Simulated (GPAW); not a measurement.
## How the form of the self-energy moves the gap of BeSe (F-43m)

How much does the gap of BeSe (F-43m) depend on the approximation to the self-energy?

Main program and level: GPAW 26.7.0; LDA and many-body steps on it, plane waves.

This is a report of a sequence of runs, with most program output left out.

The database entry behind the starting cell differs from later determinations by our own check (about 1.3 % short), so it need not match the best structure at ambient conditions.

## (1) The starting structure

Symmetry: F-43m, No. 216, cubic system. The conventional cell has a = 5.070 Å, b = 5.070 Å, c = 5.070 Å, α = 90.00°, β = 90.00°, γ = 90.00°. Be has 4 Se at 2.20 Å nearest. Se has 4 Be at 2.20 Å nearest. Farther neighbours and most contacts between anions are not listed.

Structure file:

```xyz
2
Lattice="0.0000 2.5350 2.5350 2.5350 0.0000 2.5350 2.5350 2.5350 0.0000" Properties=species:S:1:pos:R:3 pbc="T T T"
Be    0.0000    0.0000    0.0000
Se    1.2675    1.2675    1.2675
```

The cell and positions come from the Crystallography Open Database and are kept as given unless a step says otherwise.

## (2) Empty states on the mesh, 6×6×6 mesh, 83 bands

This step: GPAW 26.7.0; DFT, LDA, plane waves, PAW.

The sums over transitions need many empty states on a uniform mesh; this step solves for them.

Input file run.py:

```python
import json
import numpy as np
from gpaw.mpi import world
from gpaw import GPAW

calc = GPAW('gs.gpw').fixed_density(kpts={'size': (6, 6, 6), 'gamma': True},
    parallel={'domain': 1, 'band': 1},
    txt='nscf.txt')
calc.diagonalize_full_hamiltonian(nbands=83)
calc.write('full.gpw', mode='all')
res = {}
kpts = calc.get_ibz_k_points()
res['kpts'] = kpts
res['eigenvalues'] = [calc.get_eigenvalues(kpt=k) for k in range(len(kpts))]
res['n_electrons'] = calc.get_number_of_electrons()

if world.rank == 0:
    with open('result.json', 'w') as f:
        json.dump(res, f, default=lambda x: x.tolist())
```

On the command line:

```console
> mpirun -n 4 gpaw python run.py
```

Wall time 6.8 s (4 MPI ranks of Intel Xeon Platinum 8488C (Sapphire Rapids), shared host); peak memory 1.1 GiB; 26 s of CPU time.

Numbers from this step:

```
gap                                                           : 2.383 eV
k of the valence top                                          : 0, 0, 0
k of the conduction bottom                                    : 0.5, 0.5, 0
least direct gap                                              : 4.491 eV
k points computed                                             : 16
lowest point of the top converged band, above the valence top : 92.2003 eV
```

On this mesh the gap is 2.383 eV.

## (3) G0W0, Godby-Needs plasmon pole

G0W0 replaces the xc potential by the self-energy, built once from these orbitals. Only a window of levels is corrected, while the sums run over the empty bands that the input names.

This step: G0W0 with a vertex from the rALDA kernel on LDA, plane waves, PAW.

Input file run.py:

```python
import json
import numpy as np
from gpaw.mpi import world
from gpaw.response.g0w0 import G0W0

gw = G0W0('full.gpw',
    filename='gw',
    kpts=[0, 12],
    bands=(2, 6),
    ecut=100,
    nbands=73,
    integrate_gamma='WS',
    ppa=True,
    xc='rALDA',
    fxc_mode=None,
    fxc_modes=['GWP', 'GWS', 'GWG'],
    do_GW_too=True)
gw.calculate()
res = {mode: {k: v for k, v in r.items() if k != 'sigma_eskwn'}
       for mode, r in gw.all_results.items()}

if world.rank == 0:
    with open('result.json', 'w') as f:
        json.dump(res, f, default=lambda x: x.tolist())
```

On the command line:

```console
> mpirun -n 4 gpaw python run.py
```

Elapsed: 1.7 min, on 4 MPI ranks; peak memory 1.5 GiB.

Numbers from this step:

```
gap with the vertex in the polarisability    : 3.259 eV
gap with the vertex in the self-energy       : 3.624 eV
gap with the vertex in both                  : 3.515 eV
G0W0 gap on the points computed              : 3.386 eV
least direct G0W0 gap on the computed points : 5.931 eV
Z at the valence top                         : 0.8078
Z at the conduction bottom                   : 0.8253
starting gap on the mesh                     : 2.383 eV
k of the valence top                         : 0, 0, 0
k of the conduction bottom                   : 0.5, 0.5, 0
```

The gap on the mesh goes from 2.38 eV to 3.39 eV, a correction of +1.00 eV.

## (4) G0W0 with rALDA vertex

run.py: that of step 3 with these lines changed.

```diff
@@ -9,4 +9,4 @@
     bands=(2, 6),
-    ecut=100,
-    nbands=73,
+    ecut=60,
+    nbands=34,
     integrate_gamma='WS',
@@ -14,5 +14,3 @@
     xc='rALDA',
-    fxc_mode=None,
-    fxc_modes=['GWP', 'GWS', 'GWG'],
-    do_GW_too=True)
+    fxc_mode='GWG')
 gw.calculate()
```

On the command line:

```console
> mpirun -n 4 gpaw python run.py
```

Run time: 31 s. Hardware: 4 MPI ranks; peak memory 1.1 GiB; 2.1 min of CPU time.

This step gave:

```yaml
quasiparticle_gap_on_the_points_computed: 3.398 eV
least_direct_quasiparticle_gap_on_the_computed_points: 5.931 eV
z_at_the_valence_top: 0.8172
z_at_the_conduction_bottom: 0.8360
starting_gap_on_the_mesh: 2.383 eV
k_of_the_valence_top: 0, 0, 0
k_of_the_conduction_bottom: 0.5, 0.5, 0
```

Against G0W0 in GPAW (6×6×6 mesh, 73 bands, screening to 100 eV, Godby-Needs plasmon pole), the gap moves by +0.012 eV.

## (5) The runs together

Times are wall times on 4 MPI ranks of Intel Xeon Platinum 8488C (Sapphire Rapids), shared host, good to a factor of about two.

```
                           run   mesh  bands  screening cutoff (eV)  DFT gap (eV)  gap on the mesh (eV)  direct (eV)     time
G0W0, Godby-Needs plasmon pole  6×6×6     73                    100         2.383                 3.386        5.931  1.7 min
        G0W0 with rALDA vertex  6×6×6     34                     60         2.383                 3.398        5.931     31 s
```

## (6) Summary of results

```yaml
g0w0_godby_needs_plasmon_pole: 3.386 eV
g0w0_with_ralda_vertex: 3.398 eV
known_limits: not at the basis limit; no spin-orbit coupling
```

What this shows: G0W0 with rALDA vertex: +0.012 eV against G0W0, Godby-Needs plasmon pole, at other bands or cutoff, so not like for like. With the rALDA kernel as a vertex the gap is 3.26 eV (in the polarisability), 3.62 eV (in the self-energy) and 3.52 eV (in both), against 3.39 eV without. Bands and cutoff are finite, so the gap is not at the basis limit. The miss can reach some tenths of an eV and take either sign; the mesh is an error of its own. These stock PAW sets were not made for GW; the filled d or f shell of Se lies in the frozen core, which bears on start and correction. In the G0W0 runs levels were corrected at 2 k points alone, so a gap called «on the mesh» is the least over those, and an edge elsewhere would be missed. The many-body steps are scalar-relativistic: spin-orbit coupling is not in them.

[Paths, hosts, dates, memory and timing lines, banners, echoed tables and standing remarks are left out of the program output.]

[Logs are printed without paths, hosts, clocks, repeated set-up lines and the standing remarks that a program may print on its own settings, such as how far it seeks lower states.]

[Runs of the session that timed out or met a known fault of the program may be left out.]

[Hosts, paths, dates, database ids (printed as entryN), source tags and the programs' standing remarks are cut or masked in the printed files.]
